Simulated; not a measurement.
# ThSiO4 (I4_1/amd): the host for defect calculations, part 2 of 3

Before any defect goes in: ThSiO4 (I4_1/amd) at rest, and how it screens a charge.

Plane-wave PAW DFPT, PBEsol; dielectric tensors, Born charges and zone-centre modes of the host; PAW set soft_1 (the session's first sound run).

So far. Step 2 (Dielectric tensors of the host): The principal values of the electronic dielectric tensor are 3.70, 3.70 and 3.93. The principal values of the static dielectric tensor are 12.00, 13.49 and 13.49.

**3. Defect free supercell relaxed in its symmetry**

This cell, the one that will hold the defects, is built from the relaxed host. Its coarser k-points can move the atoms a little, so it is relaxed from the symmetric sites, as the reference for the test of stability.

This step: plane-wave PAW DFT, PBEsol; relaxation of the defect-free supercell in its symmetry; PAW set soft_1.

System of this step: ThSiO4 (I4_1/amd). The cell holds 96 atoms: 16 Th, 16 Si and 64 O. Cell: a = 11.891 Å, b = 11.891 Å, c = 11.891 Å, α = 106.3°, β = 106.3°, γ = 116.0°.

pristine.symmetric/input.yaml reads:

```yaml
crystal:
  lattice:
    - [-7.1303294399, 7.1303294399, 6.3020075625]
    - [7.1303294399, -7.1303294399, 6.3020075625]
    - [7.1303294399, 7.1303294399, -6.3020075625]
  atoms:
    - { symbol: Th, position: [0.25, 0.25, 0.0] }
    - { symbol: Th, position: [0.125, 0.375, 0.25] }
    - { symbol: Si, position: [0.0, 0.0, 0.0] }
    - { symbol: Si, position: [0.375, 0.125, 0.25] }
    - { symbol: O, position: [0.0834686434, 0.1720873303, 0.0886186868] }
    - { symbol: O, position: [0.3698499566, 0.2084686434, 0.1613813132] }
    - { symbol: O, position: [0.0470873303, 0.2084686434, 0.3386186868] }
    - { symbol: O, position: [0.0834686434, 0.4948499566, 0.4113813132] }
    - { symbol: O, position: [0.3279126697, 0.4165313566, 0.4113813132] }
    - { symbol: O, position: [0.2915313566, 0.1301500434, 0.3386186868] }
    - { symbol: O, position: [0.2915313566, 0.4529126697, 0.1613813132] }
    - { symbol: O, position: [0.0051500434, 0.4165313566, 0.0886186868] }
    - { symbol: Th, position: [0.25, 0.25, 0.5] }
    - { symbol: Th, position: [0.125, 0.375, 0.75] }
    - { symbol: Si, position: [0.0, 0.0, 0.5] }
    - { symbol: Si, position: [0.375, 0.125, 0.75] }
    - { symbol: O, position: [0.0834686434, 0.1720873303, 0.5886186868] }
    - { symbol: O, position: [0.3698499566, 0.2084686434, 0.6613813132] }
    - { symbol: O, position: [0.0470873303, 0.2084686434, 0.8386186869] }
    - { symbol: O, position: [0.0834686434, 0.4948499566, 0.9113813132] }
    - { symbol: O, position: [0.3279126697, 0.4165313566, 0.9113813132] }
    - { symbol: O, position: [0.2915313566, 0.1301500434, 0.8386186869] }
    - { symbol: O, position: [0.2915313566, 0.4529126697, 0.6613813132] }
    - { symbol: O, position: [0.0051500434, 0.4165313566, 0.5886186868] }
    - { symbol: Th, position: [0.25, 0.75, 0.0] }
    - { symbol: Th, position: [0.125, 0.875, 0.25] }
    - { symbol: Si, position: [0.0, 0.5, 0.0] }
    - { symbol: Si, position: [0.375, 0.625, 0.25] }
    - { symbol: O, position: [0.0834686434, 0.6720873303, 0.0886186868] }
    - { symbol: O, position: [0.3698499566, 0.7084686434, 0.1613813132] }
[... 60 atom lines left out ...]
    - { symbol: O, position: [0.5470873303, 0.7084686434, 0.8386186869] }
    - { symbol: O, position: [0.5834686434, 0.9948499566, 0.9113813132] }
    - { symbol: O, position: [0.8279126697, 0.9165313566, 0.9113813132] }
    - { symbol: O, position: [0.7915313566, 0.6301500434, 0.8386186869] }
    - { symbol: O, position: [0.7915313566, 0.9529126697, 0.6613813132] }
    - { symbol: O, position: [0.5051500434, 0.9165313566, 0.5886186868] }
basis:
  ecutwfc: 420
  xc_grid: 2
hamiltonian:
  xc: pbesol
  pseudopotentials: { kind: paw, paw: { folder: soft_1 }, xc_functional: pbe }
kpoints:
  mp_grid: { grid: [1, 1, 1] }
scf:
  occupations: { method: fermi_dirac, width: 0.01 }
  max_iter: 100
  lower_state_search: "off"
output:
  forces: true
relax:
  f_tol: 0.015
  max_steps: 60
  escape_saddle: false
checkpoint:
  write: "../pristine.symmetric.run"
  compress: false
  write_wavefunctions: false
  write_every: 100000
```

Run with:

```console
> dft run input.yaml --threads 4 --pin off --max-ram 17899MiB --backend cpu --events-out ev --progress --plain --runs-dir out
```

Numbers of over 12 decimals in the logs are rounded to 6 here.

The program printed:

```text
[...]
Crystal: 96 atoms, lattice volume = 1281.617 Å³
Basis set: ecut = 420 eV, 25017 PW (Γ), exchange–correlation on 160×160×160 points (8 copies of the dense FFT grid, shifted against one another)
Bands: 416, of which v1, the nominal top of the filled ones, is band 320 counted from 1 (319 counted from 0)
Symmetry: 128 space group operations
[...]
k-points: 1
[...]
SCF iter   1: F=—  HF=-255013.794864 eV  |F-HF|=—  |Δ(HF+E_count)|=         —  Δρ=6.54e-2  dr2=9.17e1  ethr=3.10e-3  ⟨swp⟩=6.0  Hψ=1742  notcnv=0
[...]
SCF iter   8: F=-254988.665073 eV  HF=-254988.665072 eV  |F-HF|=1.17e-6  |Δ(HF+E_count)|=   2.99e-5  Δρ=9.08e-6  dr2=1.20e-6  ethr=8.79e-10  ⟨swp⟩=4.0  Hψ=1377  notcnv=0
SCF 1 converged in 8 iterations: F = -254988.665073 eV  dr2 = 1.20e-6
[...]
relax step   1: F+E_penalty+E_count = -254988.66507340 eV  Δ(F+E_penalty+E_count) = +0.000e0 eV  max|allowed force component| = 7.657e-3 eV/Å  Δτ_max = 0.0000 Å  (8 SCF iters, dr2 threshold 5.63e-6 eV, accepted)
[...]
iter 1 solved again at ethr=1.78e-10 eV; its pass at ethr=3.10e-3 eV (dr2=1.14e-6 eV) is discarded
[...]
SCF iter   4: F=-254988.665074 eV  HF=-254988.665074 eV  |F-HF|=2.39e-9  |Δ(HF+E_count)|=   3.30e-8  Δρ=7.16e-7  dr2=1.04e-8  ethr=1.56e-11  ⟨swp⟩=4.0  Hψ=1190  notcnv=0
SCF 2 converged in 4 iterations: F = -254988.665074 eV  dr2 = 1.04e-8
relax step   2: F+E_penalty+E_count = -254988.66507367 eV  Δ(F+E_penalty+E_count) = -2.718e-7 eV  max|allowed force component| = 7.701e-3 eV/Å  Δτ_max = 0.0000 Å  (4 SCF iters, accepted)
SCF converged after 4 iterations
Free energy (F): -254988.665074 eV
[...]
Internal energy: -254988.665074 eV  (E = F + TS)
E sigma→0 (E₀):  -254988.665074 eV
Fermi energy:    10.104449 eV
[...]
--- Forces (eV/Å), atoms counted from 1 ---
  atom   1  Th     0.00000000    -0.00000000    -0.00000000
  atom   2  Th    -0.00000000    -0.00000000     0.00000000
  atom   3  Si     0.00000000     0.00000000    -0.00000000
  atom   4  Si     0.00000000     0.00000000     0.00000000
  atom   5  O     -0.00529868    -0.00000000    -0.00770115
  atom   6  O     -0.00000000     0.00529868    -0.00770115
  atom   7  O      0.00000000    -0.00529868    -0.00770115
  atom   8  O      0.00529868    -0.00000000    -0.00770115
  atom   9  O     -0.00000000     0.00529868     0.00770115
  atom  10  O     -0.00529868    -0.00000000     0.00770115
  atom  11  O      0.00529868    -0.00000000     0.00770115
  atom  12  O     -0.00000000    -0.00529868     0.00770115
  atom  13  Th     0.00000000    -0.00000000    -0.00000000
  atom  14  Th    -0.00000000    -0.00000000     0.00000000
  atom  15  Si     0.00000000     0.00000000     0.00000000
  atom  16  Si     0.00000000     0.00000000     0.00000000
  atom  17  O     -0.00529868    -0.00000000    -0.00770115
  atom  18  O     -0.00000000     0.00529868    -0.00770115
  atom  19  O     -0.00000000    -0.00529868    -0.00770115
  atom  20  O      0.00529868     0.00000000    -0.00770115
  atom  21  O     -0.00000000     0.00529868     0.00770115
  atom  22  O     -0.00529868    -0.00000000     0.00770115
  atom  23  O      0.00529868    -0.00000000     0.00770115
  atom  24  O     -0.00000000    -0.00529868     0.00770115
  atom  25  Th     0.00000000    -0.00000000    -0.00000000
  atom  26  Th    -0.00000000    -0.00000000     0.00000000
  atom  27  Si     0.00000000     0.00000000     0.00000000
  atom  28  Si     0.00000000    -0.00000000     0.00000000
  atom  29  O     -0.00529868    -0.00000000    -0.00770115
  atom  30  O     -0.00000000     0.00529868    -0.00770115
  atom  31  O      0.00000000    -0.00529868    -0.00770115
  atom  32  O      0.00529868     0.00000000    -0.00770115
  atom  33  O     -0.00000000     0.00529868     0.00770115
  atom  34  O     -0.00529868    -0.00000000     0.00770115
  atom  35  O      0.00529868    -0.00000000     0.00770115
  atom  36  O     -0.00000000    -0.00529868     0.00770115
  atom  37  Th     0.00000000     0.00000000    -0.00000000
  atom  38  Th    -0.00000000    -0.00000000     0.00000000
  atom  39  Si     0.00000000     0.00000000     0.00000000
  atom  40  Si     0.00000000    -0.00000000     0.00000000
[...]
atom  85  Th     0.00000000    -0.00000000    -0.00000000
  atom  86  Th    -0.00000000    -0.00000000     0.00000000
  atom  87  Si     0.00000000     0.00000000     0.00000000
  atom  88  Si     0.00000000     0.00000000     0.00000000
  atom  89  O     -0.00529868    -0.00000000    -0.00770115
  atom  90  O     -0.00000000     0.00529868    -0.00770115
  atom  91  O     -0.00000000    -0.00529868    -0.00770115
  atom  92  O      0.00529868    -0.00000000    -0.00770115
  atom  93  O     -0.00000000     0.00529868     0.00770115
  atom  94  O     -0.00529868    -0.00000000     0.00770115
  atom  95  O      0.00529868     0.00000000     0.00770115
  atom  96  O     -0.00000000    -0.00529868     0.00770115
  max |Σ_I F_I| component: 3.99e-17 eV/Å
--- Relaxed structure (2 steps of the walk, 2 accepted, 0 SCFs on fresh bases) ---
  F+E_penalty+E_count = -254988.66507367 eV   max|allowed force component| = 7.701e-3 eV/Å
  atoms:
    - { symbol: Th, position: [0.250000, 0.250000, -6.177693650182526e-19] }
    - { symbol: Th, position: [0.125, 0.375000, 0.250000] }
    - { symbol: Si, position: [0, 0, -6.177693650182526e-19] }
    - { symbol: Si, position: [0.375000, 0.125, 0.250000] }
    - { symbol: O, position: [0.083469, 0.172087, 0.088619] }
    - { symbol: O, position: [0.369850, 0.208469, 0.161381] }
    - { symbol: O, position: [0.047087, 0.208469, 0.338619] }
    - { symbol: O, position: [0.083469, 0.494850, 0.411381] }
    - { symbol: O, position: [0.327913, 0.416531, 0.411381] }
    - { symbol: O, position: [0.291531, 0.130150, 0.338619] }
    - { symbol: O, position: [0.291531, 0.452913, 0.161381] }
    - { symbol: O, position: [0.005150, 0.416531, 0.088619] }
    - { symbol: Th, position: [0.25, 0.25, 0.5] }
    - { symbol: Th, position: [0.125, 0.375000, 0.750000] }
    - { symbol: Si, position: [-5.551115123125783e-17, -5.551115123125783e-17, 0.5] }
    - { symbol: Si, position: [0.375000, 0.125, 0.750000] }
    - { symbol: O, position: [0.083469, 0.172087, 0.588619] }
    - { symbol: O, position: [0.369850, 0.208469, 0.661381] }
    - { symbol: O, position: [0.047087, 0.208469, 0.838619] }
    - { symbol: O, position: [0.083469, 0.494850, 0.911381] }
    - { symbol: O, position: [0.327913, 0.416531, 0.911381] }
    - { symbol: O, position: [0.291531, 0.130150, 0.838619] }
    - { symbol: O, position: [0.291531, 0.452913, 0.661381] }
    - { symbol: O, position: [0.005150, 0.416531, 0.588619] }
    - { symbol: Th, position: [0.250000, 0.750000, 0.0] }
    - { symbol: Th, position: [0.125000, 0.875, 0.250000] }
    - { symbol: Si, position: [5.551115123125783e-17, 0.5, 0.0] }
    - { symbol: Si, position: [0.375000, 0.625, 0.25] }
    - { symbol: O, position: [0.083469, 0.672087, 0.088619] }
    - { symbol: O, position: [0.369850, 0.708469, 0.161381] }
    - { symbol: O, position: [0.047087, 0.708469, 0.338619] }
    - { symbol: O, position: [0.083469, 0.994850, 0.411381] }
    - { symbol: O, position: [0.327913, 0.916531, 0.411381] }
    - { symbol: O, position: [0.291531, 0.630150, 0.338619] }
    - { symbol: O, position: [0.291531, 0.952913, 0.161381] }
    - { symbol: O, position: [0.005150, 0.916531, 0.088619] }
    - { symbol: Th, position: [0.25, 0.750000, 0.500000] }
    - { symbol: Th, position: [0.125000, 0.875000, 0.750000] }
    - { symbol: Si, position: [0.0, 0.5, 0.5] }
    - { symbol: Si, position: [0.375000, 0.625, 0.75] }
    - { symbol: O, position: [0.083469, 0.672087, 0.588619] }
    - { symbol: O, position: [0.369850, 0.708469, 0.661381] }
    - { symbol: O, position: [0.047087, 0.708469, 0.838619] }
    - { symbol: O, position: [0.083469, 0.994850, 0.911381] }
    - { symbol: O, position: [0.327913, 0.916531, 0.911381] }
    - { symbol: O, position: [0.291531, 0.630150, 0.838619] }
    - { symbol: O, position: [0.291531, 0.952913, 0.661381] }
    - { symbol: O, position: [0.005150, 0.916531, 0.588619] }
    - { symbol: Th, position: [0.750000, 0.250000, 0.0] }
    - { symbol: Th, position: [0.625, 0.375000, 0.25] }
    - { symbol: Si, position: [0.5, 5.551115123125783e-17, 0.0] }
    - { symbol: Si, position: [0.875, 0.125000, 0.250000] }
    - { symbol: O, position: [0.583469, 0.172087, 0.088619] }
    - { symbol: O, position: [0.869850, 0.208469, 0.161381] }
    - { symbol: O, position: [0.547087, 0.208469, 0.338619] }
    - { symbol: O, position: [0.583469, 0.494850, 0.411381] }
    - { symbol: O, position: [0.827913, 0.416531, 0.411381] }
    - { symbol: O, position: [0.791531, 0.130150, 0.338619] }
    - { symbol: O, position: [0.791531, 0.452913, 0.161381] }
    - { symbol: O, position: [0.505150, 0.416531, 0.088619] }
    - { symbol: Th, position: [0.750000, 0.25, 0.500000] }
    - { symbol: Th, position: [0.625, 0.375000, 0.75] }
    - { symbol: Si, position: [0.5, 0.0, 0.5] }
    - { symbol: Si, position: [0.875000, 0.125000, 0.750000] }
[...]
- { symbol: Th, position: [0.750000, 0.750000, -6.177693650182526e-19] }
    - { symbol: Th, position: [0.625, 0.875, 0.25] }
    - { symbol: Si, position: [0.500000, 0.500000, -6.177693650182526e-19] }
    - { symbol: Si, position: [0.875, 0.625, 0.25] }
[...]
- { symbol: O, position: [0.827913, 0.916531, 0.411381] }
    - { symbol: O, position: [0.791531, 0.630150, 0.338619] }
    - { symbol: O, position: [0.791531, 0.952913, 0.161381] }
    - { symbol: O, position: [0.505150, 0.916531, 0.088619] }
    - { symbol: Th, position: [0.75, 0.75, 0.5] }
    - { symbol: Th, position: [0.625000, 0.875, 0.75] }
    - { symbol: Si, position: [0.5, 0.5, 0.5] }
    - { symbol: Si, position: [0.875, 0.625000, 0.75] }
    - { symbol: O, position: [0.583469, 0.672087, 0.588619] }
    - { symbol: O, position: [0.869850, 0.708469, 0.661381] }
    - { symbol: O, position: [0.547087, 0.708469, 0.838619] }
    - { symbol: O, position: [0.583469, 0.994850, 0.911381] }
    - { symbol: O, position: [0.827913, 0.916531, 0.911381] }
    - { symbol: O, position: [0.791531, 0.630150, 0.838619] }
    - { symbol: O, position: [0.791531, 0.952913, 0.661381] }
    - { symbol: O, position: [0.505150, 0.916531, 0.588619] }
```

Run time: 25 s. Hardware: 4 threads of Arm Neoverse V1, shared host; peak memory 1.8 GiB; 95 s of CPU time.

Hardly anything moved in the relaxation; the energy changed by under 0.2 meV an atom.

[end of part 2 of 3]

[Logs are printed without paths, hosts, clocks, repeated set-up lines and the standing remarks that a program may print on its own settings, such as how far it seeks lower states.]

[Hosts, paths, dates, database ids (printed as entryN), source tags and the programs' standing remarks are cut or masked in the printed files.]

[Runs of the host that timed out are not shown.]

[For some hosts the program warned that the k-mesh of the response run may be too coarse for force constants and the static dielectric constant; such warnings are not always shown.]
